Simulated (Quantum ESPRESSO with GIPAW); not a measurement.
# Strain and the 17O shielding in B2O3

GIPAW runs (PBEsol, plane-wave PAW from pslibrary 1.0.0 recipes, cutoffs 55 and 330 Ry, one 5×5×5 mesh for all shielding runs; Quantum ESPRESSO with GIPAW, a patched development version; no spin-orbit coupling, no macroscopic shape term) on B2O3, space group Cmc2_1 before straining. The cell below is strained equally along all axes, and the atoms are relaxed in pw.x at each strain, zero included.

```
O B
1.0
     3.90150   -2.30650    0.00000
     3.90150    2.30650    0.00000
     0.00000    0.00000    4.12900
O B
6 4
Cartesian
  1.6259 -0.6028 1.7316
  6.1771 0.6028 3.7961
  1.6259 0.6028 3.7961
  6.1771 -0.6028 1.7316
  3.9015 1.1616 -0.0072
  3.9015 -1.1616 2.0573
  6.5152 0.7362 2.3444
  1.2878 -0.7362 0.2799
  6.5152 -0.7362 0.2799
  1.2878 0.7362 2.3444
```

The cell is an entry of the Crystallography Open Database; it need not be the form that is stable at ambient conditions.

The bonds are those of O(1) (atom 1; tricluster; 3 neighbours). One row is withheld.

```csv
strain (%),mean bond (Å),σ_iso O(1) (ppm),σ_iso O(2) (ppm),σ_iso B (ppm),span O(1) (ppm)
-1.5,1.4939,194.74,184.48,85.73,20.9
-1.125,1.4970,?,?,?,?
-0.75,1.5002,192.24,184.01,85.77,21.3
0,1.5066,189.56,183.37,85.82,21.5
+0.375,1.5101,188.10,182.92,85.83,21.5
+0.75,1.5136,186.58,182.44,85.83,21.5
+1.5,1.5211,183.33,181.31,85.83,21.6
```

**Task.** Fit σ_iso of O(1) against strain, judge whether a straight line is enough, and predict the withheld row at -1.125 %.

1. With n = 6: Σx = 0.375, Σy = 1134.55, Σx² = 5.7656, Σxy = 49.177.

2. Slope b = (nΣxy − ΣxΣy)/(nΣx² − (Σx)²) = -3.78 ppm per %, intercept a = (Σy − bΣx)/n = 189.33 ppm.

3. Residuals (run less line), in the order of the table: -0.27, +0.07, +0.23, +0.19, +0.09, -0.32 ppm. They bend in one sense; the largest is 2.8 % of the range of σ, so a quadratic term is needed: σ = 189.55 − 3.797 x − 0.230 x², with residuals of 0.03 ppm or less.

4. At -1.125 % (inside the fitted range) the line gives 193.59 ppm and the parabola 193.53 ppm.

5. The run gives:

```csv
strain (%),mean bond (Å),σ_iso O(1) (ppm),σ_iso O(2) (ppm),σ_iso B (ppm),span O(1) (ppm)
-1.125,1.4970,193.51,184.29,85.75,21.1
```

Prediction less run: the line misses by +0.08 ppm, the parabola by +0.02 ppm. By the parabola, a strain of +1 % changes σ of O(1) by -4.03 ppm and one of −1 % by +3.57 ppm; the mean slope is -3.78 ppm per %, or 4.2 ppm for 0.01 Å of mean bond length. The shift moves the opposite way, scaled by the slope of a reference line. Over the table σ of O(2) goes from 184.48 to 181.31 ppm. Over the table σ of B goes from 85.73 to 85.83 ppm, not steadily. Zero strain is the database's lattice with relaxed atoms, not this functional's rest cell, and neither cutoff nor mesh was tested for the slopes. The omitted shape term, common to all sites, changes with strain too. This build of gipaw.x prints that it is not audited and that its numbers are no references by themselves. The relaxations ran on cheaper settings and stop at small residual forces, which adds noise that small residuals can't be told from. 17O is quadrupolar, so a real line also moves with the field gradient, which is not computed here. pw.x warned of eigenvalues not converged in some cycles of these runs, which then met the threshold.

Measured cost of this study's runs, whether or not they are used above (PBEsol, B2O3, 10 atoms, k-mesh 5×5×5, cutoff 55 Ry), all on 8 MPI ranks of Intel Xeon Platinum 8581C at 2.30GHz (Emerald Rapids), shared host:

| program | run | runs | wall time |
| --- | --- | --- | --- |
| Quantum ESPRESSO's pw.x | SCF | 7 | 21 to 32 s each |
| Quantum ESPRESSO's gipaw.x | NMR shieldings | 7 | 1.8 to 2.4 min each |

Each time is that of one step. Some steps read the files of earlier runs, which need not all be listed here.

[Banner, clock, file and message-heading lines were taken out of the pw.x and gipaw.x logs.]

[Logs are printed without paths, hosts, clocks, repeated set-up lines and the standing remarks that a program may print on its own settings, such as how far it seeks lower states.]

[Hosts, paths, dates, database ids (printed as entryN), source tags and the programs' standing remarks are cut or masked in the printed files.]

[This study's Quantum ESPRESSO runs used a patched development version (8.0dev).]
